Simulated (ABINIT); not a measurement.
## PbSe (Clausthalite): G0W0 with ABINIT, start to end

Aim: the G0W0 gap of PbSe (Clausthalite) on LDA, step by step.

Main program and level: ABINIT 10.8.3; LDA and many-body steps on it, plane waves.

## 1. Starting point

The structure is cubic, space group Fm-3m (No. 225). Conventional cell: a = 6.121 Å, b = 6.121 Å, c = 6.121 Å, α = 90.00°, β = 90.00°, γ = 90.00°. Nearest to Pb lie 6 Se at 3.06 Å. Nearest to Se lie 6 Pb at 3.06 Å. Farther neighbours and most contacts between anions are not listed.

The cell and positions come from the Crystallography Open Database and are kept as given unless a step says otherwise. Spin-orbit coupling is left out unless a step names it.

## 2. Ground state

This step: ABINIT 10.8.3; DFT, LDA, plane waves, norm-conserving pseudopotentials.

The ground-state density comes first.

run.abi reads:

```
acell 3*1.0 Angstrom
rprim 
  -0.000000000000 3.060650000000 3.060650000000
  3.060650000000 0.000000000000 3.060650000000
  3.060650000000 3.060650000000 -0.000000000000
ntypat 2
znucl 82 34
natom 2
typat 1 2
xred 
  0.000000000000 0.000000000000 0.000000000000
  0.500000000000 0.500000000000 0.500000000000
pp_dirpath "pseudos"
pseudos "Pb.upf, Se.upf"
ecut 39
ngkpt 6 6 6
nshiftk 1
shiftk 0 0 0
kptopt 1
chksymbreak 0
nband 20
occopt 1
tolvrs 1e-10
nstep 60
prtwf 0
optforces 0
optstress 0
indata_prefix "in"
outdata_prefix "out"
tmpdata_prefix "tmp"
```

On the command line:

```
OMP_NUM_THREADS=1 mpirun -n 4 abinit run.abi > log
```

Numbers of over 12 decimals in the logs are rounded to 6 here.

The program printed:

```text
.Version 10.8.3 of ABINIT. v10.8.2 released Aug 2026.

 Symmetries : space group Fm -3 m (#225); Bravais cF (face-center cubic)
================================================================================
 Values of the parameters that define the memory need of the present run
     intxc =       0    ionmov =       0      iscf =       7    lmnmax =       6
     lnmax =       6     mgfft =      48  mpssoang =       3    mqgrid =    3001
     natom =       2  nloc_mem =       1    nspden =       1   nspinor =       1
    nsppol =       1      nsym =      48    n1xccc =    2501    ntypat =       2
    occopt =       1   xclevel =       1
-    mband =          20        mffmem =           1         mkmem =           4
       mpw =        4546          nfft =      110592          nkpt =          16
================================================================================
  Rough estimation (10% accuracy) of disk space for files :
================================================================================

--------------------------------------------------------------------------------
------------- Echo of variables that govern the present computation ------------
--------------------------------------------------------------------------------
 -outvars: echo values of preprocessed input variables --------
            acell      1.8897261259E+00  1.8897261259E+00  1.8897261259E+00 Bohr

      chksymbreak           0
             ecut      3.90000000E+01 Hartree
-          fftalg         312

              ixc       -1012
              kpt      0.00000000E+00  0.00000000E+00  0.00000000E+00
                       1.66666667E-01  0.00000000E+00  0.00000000E+00
                       3.33333333E-01  0.00000000E+00  0.00000000E+00
                       5.00000000E-01  0.00000000E+00  0.00000000E+00
                       1.66666667E-01  1.66666667E-01  0.00000000E+00
                       3.33333333E-01  1.66666667E-01  0.00000000E+00
                       5.00000000E-01  1.66666667E-01  0.00000000E+00
                      -3.33333333E-01  1.66666667E-01  0.00000000E+00
                      -1.66666667E-01  1.66666667E-01  0.00000000E+00
   [... 5 further rows ...]
                      -3.33333333E-01  3.33333333E-01  1.66666667E-01
                      -3.33333333E-01  5.00000000E-01  1.66666667E-01
         kptrlatt        6    0    0      0    6    0      0    0    6
          kptrlen      4.90770878E+01
P           mkmem           4
            natom           2
            nband          20
            ngfft          48      48      48
             nkpt          16
            nstep          60
             nsym          48
           ntypat           2
              occ      2.000000  2.000000  2.000000  2.000000  2.000000  2.000000
                       2.000000  2.000000  2.000000  2.000000  2.000000  2.000000
                       2.000000  2.000000  2.000000  0.000000  0.000000  0.000000
                       0.000000  0.000000
        optforces           0
        optstress           0
            prtwf           0
            rprim     -0.0000000000E+00  3.0606500000E+00  3.0606500000E+00
[...]
spgroup         225

           tolvrs      1.00000000E-10

             xred      0.0000000000E+00  0.0000000000E+00  0.0000000000E+00
[...]
znucl       82.00000   34.00000

================================================================================

 chkinp: Checking input parameters for consistency.

================================================================================
== DATASET  1 ==================================================================
-   mpi_nproc: 4, omp_nthreads: 1 (-1 if OMP is not activated)

--- !DatasetInfo
iteration_state: {dtset: 1, }
dimensions: {natom: 2, nkpt: 16, mband: 20, nsppol: 1, nspinor: 1, nspden: 1, mpw: 4546, }
cutoff_energies: {ecut:  39.0, pawecutdg:  -1.0, }
electrons: {nelect:   3.00000000E+01, charge:   0.00000000E+00, occopt:   1.00000000E+00, tsmear:   1.00000000E-02, }

 Real(R)+Recip(G) space primitive vectors, cartesian coordinates (Bohr,Bohr^-1):
 R(1)=  0.0000000  5.7837903  5.7837903  G(1)= -0.0864485  0.0864485  0.0864485
 R(2)=  5.7837903  0.0000000  5.7837903  G(2)=  0.0864485 -0.0864485  0.0864485
 R(3)=  5.7837903  5.7837903  0.0000000  G(3)=  0.0864485  0.0864485 -0.0864485
 Unit cell volume ucvol=  3.8696136E+02 bohr^3
 Angles (23,13,12)=  6.00000000E+01  6.00000000E+01  6.00000000E+01 degrees

 getcut: wavevector=  0.0000  0.0000  0.0000  ngfft=  48  48  48
         ecut(hartree)=     39.000   => boxcut(ratio)=   2.08745

--- Pseudopotential description ------------------------------------------------
- Pb Generated using ONCVPSP code by D. R. Hamann
- 82.00000  14.00000  180309                  znucl, zion, pspdat
12 -1012 2 -1 1638                            pspcod,pspxc,lmax,lloc,mmax
     nproj     2     2     2
  pspatm : epsatm=   44.14136491
         --- l  ekb(1:nproj) -->
[...]
pspatm: atomic psp has been read  and splines computed

- Se Generated using ONCVPSP code by D. R. Hamann
- 34.00000  16.00000  180309                  znucl, zion, pspdat
12 -1012 2 -1 1198                            pspcod,pspxc,lmax,lloc,mmax
     nproj     2     2     2
  pspatm : epsatm=   28.37707470
         --- l  ekb(1:nproj) -->
[...]
2   -9.354314   -4.214768
 pspatm: atomic psp has been read  and splines computed

   2.17555319E+03                                ecore*ucvol(ha*bohr**3)
--------------------------------------------------------------------------------

_setup2: Arith. and geom. avg. npw (full set) are    4503.190    4503.159

================================================================================

--- !BeginCycle
iteration_state: {dtset: 1, }
solver: {iscf: 7, nstep: 60, nline: 4, wfoptalg: 0, }
tolerances: {tolvrs: 1.00E-10, }

     iter   Etot(hartree)      deltaE(h)  residm     vres2
 ETOT  1  -190.87751236614    -1.909E+02 1.379E+00 1.485E+02
 ETOT  2  -191.47906226963    -6.015E-01 7.363E-03 1.516E+01
 ETOT  3  -191.48070811330    -1.646E-03 2.318E-03 2.138E-01
 ETOT  4  -191.48072685207    -1.874E-05 1.349E-03 1.169E-02
 ETOT  5  -191.48072847617    -1.624E-06 1.972E-04 3.623E-04
 ETOT  6  -191.48072851128    -3.511E-08 2.612E-04 5.730E-06
 ETOT  7  -191.48072851163    -3.462E-10 6.400E-05 3.310E-07
 ETOT  8  -191.48072851165    -2.785E-11 7.381E-05 7.852E-09
 ETOT  9  -191.48072851165     3.183E-12 6.900E-05 1.361E-11

 At SCF step    9       vres2   =  1.36E-11 < tolvrs=  1.00E-10 =>converged.

--- !ResultsGS
iteration_state: {dtset: 1, }
comment   : Summary of ground state results
lattice_vectors:
- [ -0.0000000,   5.7837903,   5.7837903, ]
- [  5.7837903,   0.0000000,   5.7837903, ]
- [  5.7837903,   5.7837903,  -0.0000000, ]
lattice_lengths: [   8.17951,    8.17951,    8.17951, ]
lattice_angles: [ 60.000,  60.000,  60.000, ] # degrees, (23, 13, 12)
lattice_volume:   3.8696136E+02
convergence: {deltae:  3.183E-12, res2:  1.361E-11, residm:  6.900E-05, diffor:  0.000E+00, }
etotal    :  -1.91480729E+02
entropy   :   0.00000000E+00
fermie    :   1.47804300E-01
cartesian_stress_tensor: null
pressure_GPa: null
xred      :
- [  0.0000E+00,   0.0000E+00,   0.0000E+00, Pb]
- [  5.0000E-01,   5.0000E-01,   5.0000E-01, Se]
cartesian_forces: null
force_length_stats: {min: null, max: null, mean: null, }

 Integrated electronic density in atomic spheres:
 ------------------------------------------------
 Atom  Sphere_radius  Integrated_density
    1        2.00000         10.05838158
    2        2.00000         13.22579071
================================================================================

 ----iterations are completed or convergence reached----

 Mean square residual over all n,k,spin=   34.084E-08; max=  69.003E-06
 reduced coordinates (array xred) for    2 atoms
       0.000000000000      0.000000000000      0.000000000000
       0.500000000000      0.500000000000      0.500000000000
 rms dE/dt=  0.0000E+00; max dE/dt=  0.0000E+00; dE/dt below (all hartree)
    1       0.000000000000      0.000000000000      0.000000000000
    2       0.000000000000      0.000000000000      0.000000000000

 cartesian coordinates (angstrom) at end:
    1      0.000000     0.000000     0.000000
    2      3.060650     3.060650     3.060650
 length scales=  1.889726125908  1.889726125908  1.889726125908 bohr
              =  1.000000000000  1.000000000000  1.000000000000 angstroms
 prteigrs : about to open file out_EIG
 Fermi (or HOMO) energy (hartree) =   0.14780   Average Vxc (hartree)=  -0.38184
 Eigenvalues (hartree) for nkpt=  16  k points:
 kpt#   1, nband= 20, wtk=  0.00463, kpt=  0.0000  0.0000  0.0000 (reduced coord)
  -1.59360   -1.59360   -1.59349   -1.59349   -1.59349   -0.46555   -0.46555   -0.46550
  -0.46550   -0.46550   -0.35242   -0.08843    0.08078    0.08078    0.08078    0.31779
   0.31779    0.31779    0.38820    0.38820
 prteigrs : prtvol=0 or 1, do not print more k-points.

--- !EnergyTerms
iteration_state     : {dtset: 1, }
comment             : Components of total free energy in Hartree
kinetic             :  1.12754172170459E+02
hartree             :  4.99678522177045E+01
xc                  : -4.35929878244729E+01
Ewald energy        : -1.10678200262795E+02
psp_core            :  5.62214576614333E+00
local_psp           : -1.40390595315291E+02
non_local_psp       : -6.51631152633977E+01
total_energy        : -1.91480728511650E+02
total_energy_eV     : -5.21045606219234E+03
band_energy         : -2.11477595115914E+01

== END DATASET(S) ==============================================================
================================================================================

 -outvars: echo values of variables after computation  --------
           etotal     -1.9148072851E+02
            nband          20
             nkpt          16
          spgroup         225
 [... the other variables as echoed above ...]

 Calculation completed.
```

Run time: 23 s. Hardware: 4 MPI ranks of Intel Xeon Platinum 8259CL at 2.50GHz (Skylake/Cascade Lake), shared host; peak memory 0.39 GiB; 91 s of CPU time.

This step gave:

| Item | Value |
| --- | --- |
| total energy | -5210.4561 eV |
| gap | 0.1932 eV |
| k of the valence top | 0.5, 0, 0 |
| k of the conduction bottom | 0.5, 0, 0 |
| least direct gap | 0.1932 eV |

The gap is direct, at (0.500, 0.000, 0.000).

## 3. Empty states on the mesh, 4×4×4 mesh, 47 bands

The sums over transitions need many empty states on a uniform mesh; this step solves for them.

run.abi: that of step 2 with these lines changed.

```diff
@@ -15,3 +15,3 @@
 ecut 39
-ngkpt 6 6 6
+ngkpt 4 4 4
 nshiftk 1
@@ -20,9 +20,10 @@
 chksymbreak 0
-nband 20
-occopt 1
-tolvrs 1e-10
+iscf -2
+irdden 1
+istwfk *1
+nband 47
+nbdbuf 4
+tolwfr 1e-09
 nstep 60
-prtwf 0
-optforces 0
-optstress 0
+prtvol 0
 indata_prefix "in"
```

The program printed:

```text
.Version 10.8.3 of ABINIT. v10.8.2 released Aug 2026.

 Symmetries : space group Fm -3 m (#225); Bravais cF (face-center cubic)
[... echo of the input left out ...]
== DATASET  1 ==================================================================
-   mpi_nproc: 4, omp_nthreads: 1 (-1 if OMP is not activated)

--- !DatasetInfo
iteration_state: {dtset: 1, }
dimensions: {natom: 2, nkpt: 8, mband: 47, nsppol: 1, nspinor: 1, nspden: 1, mpw: 4573, }
cutoff_energies: {ecut:  39.0, pawecutdg:  -1.0, }
electrons: {nelect:   3.00000000E+01, charge:   0.00000000E+00, occopt:   1.00000000E+00, tsmear:   1.00000000E-02, }

 Real(R)+Recip(G) space primitive vectors, cartesian coordinates (Bohr,Bohr^-1):
 R(1)=  0.0000000  5.7837903  5.7837903  G(1)= -0.0864485  0.0864485  0.0864485
 R(2)=  5.7837903  0.0000000  5.7837903  G(2)=  0.0864485 -0.0864485  0.0864485
 R(3)=  5.7837903  5.7837903  0.0000000  G(3)=  0.0864485  0.0864485 -0.0864485
 Unit cell volume ucvol=  3.8696136E+02 bohr^3
 Angles (23,13,12)=  6.00000000E+01  6.00000000E+01  6.00000000E+01 degrees

 getcut: wavevector=  0.0000  0.0000  0.0000  ngfft=  48  48  48
         ecut(hartree)=     39.000   => boxcut(ratio)=   2.08745

--- Pseudopotential description ------------------------------------------------
- Pb Generated using ONCVPSP code by D. R. Hamann
- 82.00000  14.00000  180309                  znucl, zion, pspdat
12 -1012 2 -1 1638                            pspcod,pspxc,lmax,lloc,mmax
     nproj     2     2     2
  pspatm : epsatm=   44.14136491
         --- l  ekb(1:nproj) -->
             0    6.261251    1.210156
             1    4.271695    0.573698
             2   -3.250355   -0.847110
 pspatm: atomic psp has been read  and splines computed

- Se Generated using ONCVPSP code by D. R. Hamann
- 34.00000  16.00000  180309                  znucl, zion, pspdat
12 -1012 2 -1 1198                            pspcod,pspxc,lmax,lloc,mmax
     nproj     2     2     2
  pspatm : epsatm=   28.37707470
         --- l  ekb(1:nproj) -->
[...]
pspatm: atomic psp has been read  and splines computed

--------------------------------------------------------------------------------

================================================================================
 prteigrs : about to open file out_EIG
 Non-SCF case, kpt    1 (  0.00000  0.00000  0.00000), residuals and eigenvalues=
  6.47E-10  7.14E-10  5.34E-10  6.32E-10  8.78E-10  3.17E-10  8.04E-10  2.50E-10
  3.49E-10  7.76E-10  5.90E-10  3.20E-10  1.14E-10  4.37E-10  8.73E-10  7.02E-11
  1.31E-10  5.84E-10  1.43E-10  3.25E-10  4.81E-10  3.42E-10  1.80E-10  2.10E-10
[...]
9.42E-10  5.81E-10  7.32E-10  2.00E-08  3.64E-07  1.59E-05  2.09E-07
 -1.5936E+00 -1.5936E+00 -1.5935E+00 -1.5935E+00 -1.5935E+00 -4.6555E-01
 -4.6555E-01 -4.6550E-01 -4.6550E-01 -4.6550E-01 -3.5242E-01 -8.8427E-02
  8.0781E-02  8.0781E-02  8.0781E-02  3.1779E-01  3.1779E-01  3.1779E-01
  3.8820E-01  3.8820E-01  3.8820E-01  4.4800E-01  4.5103E-01  4.8143E-01
  4.8143E-01  8.9411E-01  8.9411E-01  8.9411E-01  9.5798E-01  9.5798E-01
  9.5798E-01  9.9239E-01  9.9239E-01  9.9239E-01  1.0347E+00  1.0347E+00
  1.1463E+00  1.2549E+00  1.2549E+00  1.2549E+00  1.3481E+00  1.3558E+00
  1.3558E+00  1.3558E+00  1.3702E+00  1.3702E+00  1.4095E+00
 prteigrs : prtvol=0 or 1, do not print more k-points.

--- !ResultsGS
iteration_state: {dtset: 1, }
comment   : Summary of ground state results
lattice_vectors:
- [ -0.0000000,   5.7837903,   5.7837903, ]
- [  5.7837903,   0.0000000,   5.7837903, ]
- [  5.7837903,   5.7837903,  -0.0000000, ]
lattice_lengths: [   8.17951,    8.17951,    8.17951, ]
lattice_angles: [ 60.000,  60.000,  60.000, ] # degrees, (23, 13, 12)
lattice_volume:   3.8696136E+02
convergence: {deltae:  0.000E+00, res2:  0.000E+00, residm:  9.817E-10, diffor:  0.000E+00, }
etotal    :  -1.91480729E+02
entropy   :   0.00000000E+00
fermie    :   1.47804300E-01
cartesian_stress_tensor: null
pressure_GPa: null
xred      :
- [  0.0000E+00,   0.0000E+00,   0.0000E+00, Pb]
- [  5.0000E-01,   5.0000E-01,   5.0000E-01, Se]
cartesian_forces: null
force_length_stats: {min: null, max: null, mean: null, }

 Integrated electronic density in atomic spheres:
 ------------------------------------------------
 Atom  Sphere_radius  Integrated_density
[...]
================================================================================

 ----iterations are completed or convergence reached----

 Mean square residual over all n,k,spin=   49.424E-11; max=  98.174E-11
 reduced coordinates (array xred) for    2 atoms
       0.000000000000      0.000000000000      0.000000000000
       0.500000000000      0.500000000000      0.500000000000

 cartesian coordinates (angstrom) at end:
    1      0.000000     0.000000     0.000000
    2      3.060650     3.060650     3.060650
 length scales=  1.889726125908  1.889726125908  1.889726125908 bohr
              =  1.000000000000  1.000000000000  1.000000000000 angstroms
 prteigrs : about to open file out_EIG
 Eigenvalues (hartree) for nkpt=   8  k points:
 kpt#   1, nband= 47, wtk=  0.01563, kpt=  0.0000  0.0000  0.0000 (reduced coord)
[...]
0.48143    0.89411    0.89411    0.89411    0.95798    0.95798    0.95798    0.99239
   0.99239    0.99239    1.03465    1.03465    1.14629    1.25490    1.25490    1.25490
   1.34815    1.35577    1.35577    1.35577    1.37017    1.37022    1.40945
 prteigrs : prtvol=0 or 1, do not print more k-points.

== END DATASET(S) ==============================================================
================================================================================

 -outvars: echo values of variables after computation  --------
            nband          47
             nkpt           8
          spgroup         225
 [... the other variables as echoed above ...]

 Calculation completed.
```

Wall time 22 s (4 MPI ranks); peak memory 0.33 GiB; 85 s of CPU time.

This step gave:

- gap: 0.1932 eV
- k of the valence top: 0.5, 0, 0
- k of the conduction bottom: 0.5, 0, 0
- least direct gap: 0.1932 eV
- k points computed: 8
- lowest point of the top converged band, above the valence top: 28.88 eV

On this mesh the gap is 0.193 eV.

[end of part 1 of 2]

[Paths, hosts, dates, memory and timing lines, banners, echoed tables and standing remarks are left out of the program output.]

[Logs are printed without paths, hosts, clocks, repeated set-up lines and the standing remarks that a program may print on its own settings, such as how far it seeks lower states.]

[Runs of the session that timed out or met a known fault of the program may be left out.]

[Hosts, paths, dates, database ids (printed as entryN), source tags and the programs' standing remarks are cut or masked in the printed files.]

[G0W0 gaps are taken among the corrected bands and points alone; a level outside them can change the order at an edge.]

[Where the unnamed code stands beside ABINIT at settings called matched, ABINIT's density can come from a denser mesh and the files from another edition; pairs whose starting gaps differed by over 0.03 eV were left out, so agreement reads better than it is.]
